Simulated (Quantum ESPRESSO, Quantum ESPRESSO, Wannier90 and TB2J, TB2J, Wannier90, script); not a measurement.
# CoS2: a test of exchange couplings that could not be completed

Aim: exchange couplings of CoS2 from a Wannier model, and a test of them on the energies of other orders.

Program: Quantum ESPRESSO, Wannier90 and TB2J. Level of theory: PBE, plane waves, collinear spins. Results are calculated unless marked as measured.

Report form: the programs' logs are mostly left out.

### Step 1. The starting structure

It takes space group R-3m (No. 166, trigonal). Conventional cell: a = 3.210 Å, b = 3.210 Å, c = 21.300 Å, α = 90.00°, β = 90.00°, γ = 120.00°. Nearest to Co lie 6 S at 2.25 Å. Nearest to S lie 3 Co at 2.25 Å. Farther neighbours and most contacts between anions are not listed.

As a file:

```cif
data_structure
_symmetry_space_group_name_H-M 'R-3m:H'
_symmetry_Int_Tables_number 166
_cell_length_a 3.2097
_cell_length_b 3.2097
_cell_length_c 21.3004
_cell_angle_alpha 90.000
_cell_angle_beta 90.000
_cell_angle_gamma 120.000
_cell_volume 190.04
loop_
_atom_site_label
_atom_site_type_symbol
_atom_site_symmetry_multiplicity
_atom_site_Wyckoff_symbol
_atom_site_fract_x
_atom_site_fract_y
_atom_site_fract_z
_atom_site_occupancy
Co1 Co 3 a 0.00000 0.00000 0.00000 1
S1 S 6 c 0.66667 0.33333 0.94041 1
```

The cell is taken from the Materials Project. The cell comes from a database of computed structures and need not be a phase that has been made.

### Step 2. Collinear state

Isotropic couplings come from the two spin channels of a collinear state, so this run has no spin–orbit coupling. It also sets the energy scale for the windows.

Starting order: parallel moments.

File scf.in:

```
&control
  calculation = 'scf', prefix = 'w', outdir = './tmp', pseudo_dir = './pseudo'
/
&system
  ibrav = 0, nat = 3, ntyp = 2
  ecutwfc = 82
  occupations = 'smearing', smearing = 'fd', degauss = 0.003675
  nbnd = 21
  nspin = 2
  starting_magnetization(1) = 0.265
/
&electrons
  conv_thr = 1e-09, mixing_beta = 0.7, mixing_mode = 'plain', electron_maxstep = 100
/
CELL_PARAMETERS angstrom
 1.60486305 0.92656812 7.10012560
 -1.60486305 0.92656812 7.10012560
 0.00000000 -1.85313623 7.10012560
ATOMIC_SPECIES
 Co 1.0 Co.upf
 S 1.0 S.upf
ATOMIC_POSITIONS crystal
 Co 0.00000000 0.00000000 0.00000000
 S 0.60707300 0.60707300 0.60707300
 S 0.39292700 0.39292700 0.39292700
K_POINTS automatic
 10 10 10 0 0 0
```

The run is started by

```bash
OMP_NUM_THREADS=1 mpirun -n 4 pw.x -nk 4 -in scf.in > scf.out
```

Wall time 11 min (4 MPI ranks of Arm Neoverse V1, shared host).

Numbers from this step:

| Item | Value |
| --- | --- |
| Fermi energy | 5.590 eV |
| magnetization | 0.38 μB |
| absolute magnetization | 0.39 μB |

Spin moment in the sphere by atom:

```
atom  spin moment in the sphere (μB)
 Co1                           0.286
  S2                           0.029
  S3                           0.029
```

The largest moment ends at 0.29 μB, far under the largest typed one.

### Step 3. Non-self-consistent run

This interface needs every point of a uniform mesh, without symmetry, and many empty states for the outer window.

File nscf.in:

```
&control
  calculation = 'nscf', prefix = 'w', outdir = './tmp', pseudo_dir = './pseudo', verbosity = 'low'
/
&system
  ibrav = 0, nat = 3, ntyp = 2
  ecutwfc = 82
  occupations = 'smearing', smearing = 'fd', degauss = 0.003675
  nbnd = 27
  nspin = 2
  starting_magnetization(1) = 0.265
  nosym = .true., noinv = .true.
/
&electrons
  conv_thr = 1e-09, mixing_beta = 0.7, mixing_mode = 'plain', electron_maxstep = 100, diago_full_acc = .true.
/
CELL_PARAMETERS angstrom
 1.60486305 0.92656812 7.10012560
 -1.60486305 0.92656812 7.10012560
 0.00000000 -1.85313623 7.10012560
ATOMIC_SPECIES
 Co 1.0 Co.upf
 S 1.0 S.upf
ATOMIC_POSITIONS crystal
 Co 0.00000000 0.00000000 0.00000000
 S 0.60707300 0.60707300 0.60707300
 S 0.39292700 0.39292700 0.39292700
K_POINTS crystal
125
 0.0000000000 0.0000000000 0.0000000000 0.00800000
 0.0000000000 0.0000000000 0.2000000000 0.00800000
 0.0000000000 0.0000000000 0.4000000000 0.00800000
 ... (the rest of the uniform mesh)
```

The run is started by

```bash
OMP_NUM_THREADS=1 mpirun -n 4 pw.x -nk 4 -in nscf.in > nscf.out
```

Elapsed: 11 min, on 4 MPI ranks; 44 min of CPU time.

### Step 4. The interface to Wannier90, spin up

Overlaps and projections are written for Wannier90; the same call with spin_component = 'down' serves the other channel.

File pw2wan.in:

```
&inputpp
  outdir = './tmp', prefix = 'w', seedname = 'w_up'
  write_mmn = .true., write_amn = .true., spin_component = 'up'
/
```

The run is started by

```bash
OMP_NUM_THREADS=1 mpirun -n 4 pw2wannier90.x -in pw2wan.in > pw2wannier90_up.out
```

Wall time 45 s (4 MPI ranks); 3 min of CPU time.

### Step 5. Wannier90, spin up

The subspace is chosen for smoothness across the zone with the frozen states kept; with no localisation steps the functions are the projections of the trial orbitals on that subspace.

File w_up.win:

```
num_wann = 14
num_bands = 23
exclude_bands = 1-4
dis_win_max = 18.49
dis_froz_max = 8.59
dis_num_iter = 100
dis_conv_tol = 1e-7
dis_mix_ratio = 0.8
num_iter = 0
conv_tol = 1e-6
conv_window = 4
num_print_cycles = 50
guiding_centres = true
write_hr = true
write_xyz = true
begin projections
f=0.000000,0.000000,0.000000:s;d
f=0.607073,0.607073,0.607073:s;p
f=0.392927,0.392927,0.392927:s;p
end projections
begin unit_cell_cart
ang
 1.60486305 0.92656812 7.10012560
 -1.60486305 0.92656812 7.10012560
 0.00000000 -1.85313623 7.10012560
end unit_cell_cart
begin atoms_frac
Co 0.00000000 0.00000000 0.00000000
S 0.60707300 0.60707300 0.60707300
S 0.39292700 0.39292700 0.39292700
end atoms_frac
mp_grid = 5 5 5
begin kpoints
 0.0000000000 0.0000000000 0.0000000000
 0.0000000000 0.0000000000 0.2000000000
 0.0000000000 0.0000000000 0.4000000000
 ... (the rest of the uniform mesh)
end kpoints
```

The run is started by

```bash
OMP_NUM_THREADS=1 mpirun -n 4 wannier90.x w_up > wannier90_up.out
```

Wannier90's subspace iteration was stopped at its cap, which is common practice; the check of the interpolation is the first test of the model.

Numbers from this step:

```
gauge-invariant spread : 13.88 Å²
diagonal spread        : 0.01442 Å²
off-diagonal spread    : 5.444 Å²
total spread           : 19.34 Å²
```

Interpolated by postw90 (geninterp) along a path through the zone, the model misses the run's bands near the Fermi energy by 25 meV r.m.s. (105 meV at most).

### Step 6. Wannier90, spin down

w_dn.win is the same file as w_up.win; the overlaps are those of the other spin channel.

The run is started by

```bash
OMP_NUM_THREADS=1 mpirun -n 4 wannier90.x w_dn > wannier90_dn.out
```

Wannier90's subspace iteration was stopped at its cap, which is common practice; the check of the interpolation is the first test of the model.

This step gave:

| Property | Result |
| --- | --- |
| gauge-invariant spread | 13.96 Å² |
| diagonal spread | 0.01467 Å² |
| off-diagonal spread | 5.472 Å² |
| total spread | 19.45 Å² |

Interpolated by postw90 (geninterp) along a path through the zone, the model misses the run's bands near the Fermi energy by 19 meV r.m.s. (105 meV at most).

### Step 7. Couplings by TB2J

The run is started by

```bash
OMP_NUM_THREADS=1 wann2J.py --posfile POSCAR --efermi 5.5901 --kmesh 9 9 9 --elements Co --prefix_up w_up --prefix_down w_dn --emin -16.0 --nz 60 --rcut 8 --np 1 --output_path TB2J_results > tb2j.out
```

The first shells as TB2J gives them (meV; mean, least and largest), not tested:

```
 pair  distance (Å)  pairs     mean    least  largest
Co-Co         3.210      6  0.00603  -6.0e-4   0.0193
Co-Co         5.559      6    0.139    0.139    0.140
Co-Co         6.419      6    0.319    0.316    0.326
```

### Step 8. Order ferro +

File order.in:

```
&control
  calculation = 'scf', prefix = 'w', outdir = './tmp', pseudo_dir = './pseudo'
/
&system
  ibrav = 0, nat = 3, ntyp = 2
  ecutwfc = 82
  occupations = 'smearing', smearing = 'fd', degauss = 0.003675
  nspin = 2
  starting_magnetization(1) = 0.265
/
&electrons
  conv_thr = 1e-07, mixing_beta = 0.25, mixing_mode = 'local-TF', electron_maxstep = 100
/
CELL_PARAMETERS angstrom
 1.60486305 0.92656812 7.10012560
 -1.60486305 0.92656812 7.10012560
 0.00000000 -1.85313623 7.10012560
ATOMIC_SPECIES
 Co 1.0 Co.upf
 S 1.0 S.upf
ATOMIC_POSITIONS crystal
 Co 0.00000000 0.00000000 0.00000000
 S 0.60707300 0.60707300 0.60707300
 S 0.39292700 0.39292700 0.39292700
K_POINTS automatic
 11 11 11 0 0 0
```

The run is started by

```bash
OMP_NUM_THREADS=1 mpirun -n 4 pw.x -nk 4 -in order.in > order.out
```

Run time: 11 min. Hardware: 4 MPI ranks.

The run ends ferromagnetic, with a largest moment of 0.31 μB and 0.000 eV an atom from the first run.

### Step 9. Order antiferro q=(0,0,1/2) +−

File order.in:

```
&control
  calculation = 'scf', prefix = 'w', outdir = './tmp', pseudo_dir = './pseudo'
/
&system
  ibrav = 0, nat = 6, ntyp = 3
  ecutwfc = 82
  occupations = 'smearing', smearing = 'fd', degauss = 0.003675
  nspin = 2
  starting_magnetization(1) = 0.265
  starting_magnetization(2) = -0.265
/
&electrons
  conv_thr = 1e-07, mixing_beta = 0.25, mixing_mode = 'local-TF', electron_maxstep = 100
/
CELL_PARAMETERS angstrom
 1.60486305 0.92656812 7.10012560
 -1.60486305 0.92656812 7.10012560
 0.00000000 -3.70627247 14.20025120
ATOMIC_SPECIES
 Co1 1.0 Co.upf
 Co2 1.0 Co.upf
 S 1.0 S.upf
ATOMIC_POSITIONS crystal
 Co1 0.00000000 0.00000000 0.00000000
 Co2 0.00000000 0.00000000 0.50000000
 S 0.60707300 0.60707300 0.30353650
 S 0.60707300 0.60707300 0.80353650
 S 0.39292700 0.39292700 0.19646350
 S 0.39292700 0.39292700 0.69646350
K_POINTS automatic
 11 11 6 0 0 0
```

The job ended after 36 min (4 MPI ranks).

The run was cut off at its time limit.

### Step 10. Outcome

| Property | Result |
| --- | --- |
| test of the couplings | not completed |

**Reading.** Fewer than two orders converged with their typed signs and full moments, so there is no difference of energies to predict.

[Logs and program files are shortened in this print: banners, set-up blocks, solver, clock and traceback lines can be left out without a mark of their own.]

[Logs are printed without paths, hosts, clocks, repeated set-up lines and the standing remarks that a program may print on its own settings, such as how far it seeks lower states.]

[Hosts, paths, dates, database ids (printed as entryN), source tags and the programs' standing remarks are cut or masked in the printed files.]

[Where a cell is said to come from a database of computed structures, the database is the Materials Project.]

[Lattice constants of own cells that a recipe calls measured were typed without a cited source.]

[This study's Quantum ESPRESSO runs used version 7.5.]
